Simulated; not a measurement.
# Bands by layer and vacuum level of monolayer CrBrO, part 4 of 4

Wanted: the bands by layer, the work function or ionisation potential, and valence spectra of monolayer CrBrO.

DFT, r2SCAN+U, plane-wave PAW, default files, scalar-relativistic.

So far, gap on the k-mesh (eV): step 2 (the crystal that the slab is cut from) 1.67.

### Step 4. Layer-resolved bands, DOS and potential (continued)

Shapes are the site's partial DOS without matrix elements, which overweights lines from ligand s bands. Table of intensity by emission energy less the core level's binding energy, zero at the valence-band maximum; read off at these points; 7 of 10 lines; values in % of the unpolarised maximum:

| emission energy less the core level's binding energy (eV) | Br K-beta valence | Br K-beta valence, E along x | Br K-beta valence, E along y | Br K-beta valence, E along z | Br L3-N1 | Cr L-alpha | O K |
| --- | --- | --- | --- | --- | --- | --- | --- |
| -21.0 | 0.779 | 0.770 | 0.749 | 0.817 | 2.11 | 0.708 | 0.126 |
| -20.0 | 0.887 | 0.873 | 0.845 | 0.945 | 2.95 | 2.20 | 0.254 |
| -19.0 | 1.01 | 0.999 | 0.951 | 1.07 | 4.38 | 5.40 | 0.370 |
| -18.0 | 1.13 | 1.16 | 1.06 | 1.18 | 7.13 | 1.83 | 0.197 |
| -17.0 | 1.31 | 1.38 | 1.20 | 1.35 | 13.5 | 0.805 | 0.183 |
| -16.0 | 1.56 | 1.71 | 1.37 | 1.59 | 32.2 | 0.827 | 0.217 |
| -15.0 | 1.89 | 2.13 | 1.60 | 1.93 | 85.8 | 2.45 | 0.369 |
| -14.0 | 2.17 | 2.42 | 1.86 | 2.24 | 76.4 | 2.41 | 0.375 |
| -13.0 | 2.46 | 2.64 | 2.17 | 2.55 | 27.6 | 0.773 | 0.365 |
| -12.0 | 2.91 | 3.08 | 2.60 | 3.05 | 12.0 | 0.591 | 0.460 |
| -11.0 | 3.60 | 3.80 | 3.19 | 3.81 | 6.56 | 0.641 | 0.625 |
| -10.0 | 4.64 | 4.92 | 4.03 | 4.95 | 4.12 | 0.827 | 0.916 |
| -9.0 | 6.24 | 6.70 | 5.27 | 6.76 | 2.86 | 1.24 | 1.51 |
| -8.0 | 8.93 | 9.73 | 7.21 | 9.84 | 2.18 | 2.42 | 3.20 |
| -7.0 | 13.8 | 15.3 | 10.5 | 15.5 | 1.95 | 10.9 | 17.9 |
| -6.0 | 22.9 | 26.6 | 16.1 | 26.0 | 2.08 | 28.0 | 58.7 |
| -5.0 | 39.4 | 49.3 | 25.7 | 43.3 | 2.40 | 47.6 | 97.0 |
| -4.0 | 62.6 | 74.7 | 43.6 | 69.4 | 2.69 | 45.0 | 83.3 |
| -3.0 | 88.5 | 82.2 | 76.5 | 107 | 3.31 | 59.9 | 59.7 |
| -2.6 | 96.5 | 82.0 | 93.1 | 115 | 3.47 | 95.2 | 58.1 |
| -2.0 | 99.7 | 80.3 | 116 | 103 | 2.44 | 88.7 | 47.4 |
| -1.4 | 92.4 | 76.2 | 125 | 75.6 | 1.60 | 73.0 | 36.6 |
| -1.0 | 82.5 | 69.6 | 120 | 58.3 | 1.23 | 62.8 | 33.1 |
| 0.0 | 49.3 | 41.7 | 76.3 | 29.9 | 0.694 | 10.1 | 4.92 |
| 1.0 | 25.7 | 21.8 | 38.3 | 16.9 | 0.502 | 2.30 | 1.26 |

Sums over each group's atoms; left-over states aren't shared out by site. Site centres, by row:

| group | element | shell | occupied states | centre of occupied part (eV) | centre up to the window's top (eV) |
| --- | --- | --- | --- | --- | --- |
| layer 1 | Br | 4s | 1.869 | -14.17 | -13.73 |
| layer 1 | Br | 4p | 5.35 | -2.374 | -1.893 |
| layer 2 | Cr | 4s | 0.4373 | -11.52 | -10.35 |
| layer 2 | Cr | 3d | 4.348 | -3.719 | 0.502 |
| layer 3 | O | 2s | 1.758 | -18.77 | -17.43 |
| layer 3 | O | 2p | 5.035 | -4.029 | -3.09 |
| inner group | O | 2s | 1.758 | -18.77 | -17.43 |
| inner group | O | 2p | 5.035 | -4.029 | -3.09 |
| inner group | Cr | 4s | 0.4373 | -11.52 | -10.35 |
| inner group | Cr | 3d | 4.348 | -3.719 | 0.502 |
| other layers | Br | 4s | 1.869 | -14.17 | -13.73 |
| other layers | Br | 4p | 5.35 | -2.374 | -1.893 |

Shapes are the site's partial DOS without matrix elements, which overweights lines from ligand s bands. Emission peaks, by row:

| line | energy (eV) | height (%) |
| --- | --- | --- |
| Br K-beta valence | -2.119 | 100 |
| Br K-beta valence, E along x | -2.869 | 82.22 |
| Br K-beta valence, E along y | -1.419 | 125.4 |
| Br K-beta valence, E along z | -2.569 | 114.7 |
| Br L3-N1 | -14.57 | 100 |
| Cr L-alpha | -19.02 | 5.408 |
| Cr L-alpha | -4.819 | 49.23 |
| Cr L-alpha | -4.369 | 49.97 |
| Cr L-alpha | -2.469 | 100 |
| O K | -4.869 | 100 |
| O K, E along x | -4.919 | 118.5 |
| O K, E along x | -2.319 | 60.41 |
| O K, E along x | -1.119 | 42.44 |
| O K, E along y | -5.719 | 104 |
| O K, E along y | -4.819 | 73.34 |
| O K, E along y | -4.119 | 78.51 |
| O K, E along y | -3.769 | 79.05 |
| O K, E along y | -2.719 | 60.46 |
| O K, E along y | -1.619 | 28.51 |
| O K, E along y | -0.319 | 12.19 |
| O K, E along z | -4.819 | 109.2 |
| O K, E along z | -4.369 | 113.6 |
| O K, E along z | -3.119 | 68.78 |
| O K, E along z | -1.969 | 65.57 |
| O K, E along z | -0.669 | 58.37 |

Recipe: projected DOS times atomic cross section and asymmetry factor (linear light, 10° from the polarisation), occupied states only, Fermi edge at 20 K, a Lorentzian width of 0.05 eV growing by 0.05 eV per eV of binding energy, and a resolution of 0.1 eV. Each atom is damped by exp[−depth/(λ cos θ)], θ = 75° from the normal, λ from the universal curve. Curves are cut 10 eV under the photon energy, above any shell that the free atom's threshold puts out of reach, or at the lower edge of the window: 11.2 eV at 21.2 eV, 21.8 eV at 60 eV, 21.8 eV at 1486.7 eV, 21.8 eV at 2150 eV and 21.8 eV at 5950 eV. A star in tables and legends marks shells that hold the states left over by the projection (0.8 % of the filled ones), a stand-in for orbitals that the files don't project on. Matrix elements of the solid and inelastic losses aren't modelled, nor non-dipole terms, which matter above 3 keV.

How the area divides among the shells (%):

| shell | 21.2 eV | 60 eV | 1486.7 eV | 2150 eV | 5950 eV |
| --- | --- | --- | --- | --- | --- |
| Br 4s | 0.0 | 9.2 | 27.4 | 32.6 | 51.8 |
| Br 4p | 67.6 | 6.7 | 48.0 | 47.2 | 34.9 |
| Cr 3d | 8.8 | 36.7 | 4.8 | 2.7 | 0.4 |
| O 2s | 0.0 | 7.6 | 17.0 | 15.5 | 11.1 |
| O 2p | 23.5 | 39.6 | 1.7 | 1.0 | 0.2 |

Regions along c: top from 11.5 to 16.9 Å, middle from 8.8 to 11.5 Å.

States with weight above 0.08 nearest the zero at X of the zone, within the window kept, -7.1 to 4.9 eV (levels that the program groups as degenerate share a row):

| E (eV) | weight, total | weight, top | weight, middle | spin |
| --- | --- | --- | --- | --- |
| -2.88 | 2.00 | 0.66 | 0.69 | up |
| -2.73 | 2.00 | 0.20 | 1.61 | down |
| -2.58 | 2.00 | 0.77 | 0.46 | down |
| -2.55 | 2.00 | 0.16 | 1.68 | up |
| -1.80 | 2.00 | 0.23 | 1.55 | up |
| -1.27 | 2.00 | 0.18 | 1.64 | up |
| -0.70 | 2.00 | 0.95 | 0.10 | down |
| -0.26 | 2.00 | 0.83 | 0.34 | up |
| 2.12 | 2.00 | 0.13 | 1.74 | up |
| 2.59 | 2.00 | 0.26 | 1.49 | up |

States with weight above 0.08 nearest the zero at Y of the zone, within the window kept, -7.1 to 4.9 eV (levels that the program groups as degenerate share a row):

| E (eV) | weight, total | weight, top | weight, middle | spin |
| --- | --- | --- | --- | --- |
| -2.84 | 2.00 | 0.93 | 0.15 | down |
| -2.45 | 2.00 | 0.67 | 0.66 | up |
| -1.90 | 2.00 | 0.28 | 1.45 | up |
| -1.86 | 2.00 | 0.69 | 0.62 | down |
| -1.68 | 2.00 | 0.55 | 0.90 | up |
| -0.84 | 2.00 | 0.88 | 0.23 | down |
| -0.69 | 2.00 | 0.16 | 1.69 | up |
| -0.66 | 2.00 | 0.57 | 0.86 | up |
| 2.96 | 2.00 | 0.31 | 1.39 | up |
| 3.17 | 2.00 | 0.11 | 1.78 | up |

States with weight above 0.08 nearest the zero at S of the zone, within the window kept, -7.1 to 4.9 eV (levels that the program groups as degenerate share a row):

| E (eV) | weight, total | weight, top | weight, middle | spin |
| --- | --- | --- | --- | --- |
| -3.67 | 2.00 | 0.17 | 1.66 | down |
| -2.82 | 2.00 | 0.77 | 0.46 | up |
| -2.45 | 2.00 | 0.77 | 0.46 | down |
| -2.10 | 2.00 | 0.45 | 1.11 | up |
| -1.85 | 2.00 | 0.45 | 1.10 | up |
| -1.79 | 2.00 | 0.92 | 0.16 | down |
| -1.57 | 2.00 | 0.09 | 1.82 | up |
| -0.96 | 2.00 | 0.29 | 1.42 | up |
| 2.53 | 2.00 | 0.28 | 1.45 | up |
| 3.65 | 2.00 | 0.11 | 1.78 | up |

The largest force component on a free atom is 0.041 eV/Å, a little over the usual target of 0.03 eV/Å.

### Step 5. Results

```
ionisation potential          : 6.57 eV
electron affinity (Kohn–Sham) : 4.72 eV
```

**Reading.** The valence top of monolayer CrBrO lies 6.57 eV below the vacuum and the lowest empty level 4.72 eV. The scalar-relativistic gap is 0.18 eV wider than in the crystal as given, the usual direction, since the bands that disperse along the stacking narrow in few sheets; relaxation of the sheet may add to it. At 21.2 eV the valence spectrum has its highest listed peaks within 10.8 eV at 1.0 eV (Br 4p), 1.5 eV (Br 4p), 2.5 eV (Br 4p) and 4.2 eV (Br 4p). At 1486.7 eV the valence spectrum has its highest listed peaks within 13 eV at 1.0 eV (Br 4p), 1.5 eV (Br 4p), 2.5 eV (Br 4p) and 4.2 eV (Br 4p). The shell named is the one with most of the intensity, cross sections included, not always the one with most states there. In the main run, from 1486.7 eV towards hard X-rays the Br 4s share grows by 24 points, as its cross section falls more slowly with photon energy than those of the shells it gains on. The state is magnetic, reached from one typed start. Where the k-mesh misses a band edge that the path finds, ionisation potential and affinity are moved to the path's edges (step: bands). The metal moments are parallel here, while many such compounds order antiferromagnetically, which changes gaps and band edges. The affinity uses the Kohn–Sham gap, which is too small, so the true affinity is lower and the true ionisation potential usually higher.

Run times and hardware (CrBrO, 6 atoms, cutoff 500 eV), all on 4 threads of Intel Xeon Platinum 8488C (Sapphire Rapids), shared host:

| run | level | k-mesh | dense mesh | wall time |
| --- | --- | --- | --- | --- |
| SCF, fields at the nuclei and DOS | r2SCAN+U, spin-polarised | 8×8×4 | 12×10×6 | 46 s |
| cell relaxation | r2SCAN+U+D3(BJ), spin-polarised | 6×6×1 | – | 70 s |
| SCF, states at listed k-points, fields at the nuclei and DOS | r2SCAN+U, spin-polarised | 8×8×1 | – | 32 s |

[Logs are printed without paths, hosts, clocks, repeated set-up lines and the standing remarks that a program may print on its own settings, such as how far it seeks lower states.]

[Hosts, paths, dates, database ids (printed as entryN), source tags and the programs' standing remarks are cut or masked in the printed files.]

[Maps of the electrostatic potential energy from the program leave out the sawtooth potential of an applied field or a dipole correction, so their vacuum need not be flat; work functions include it.]
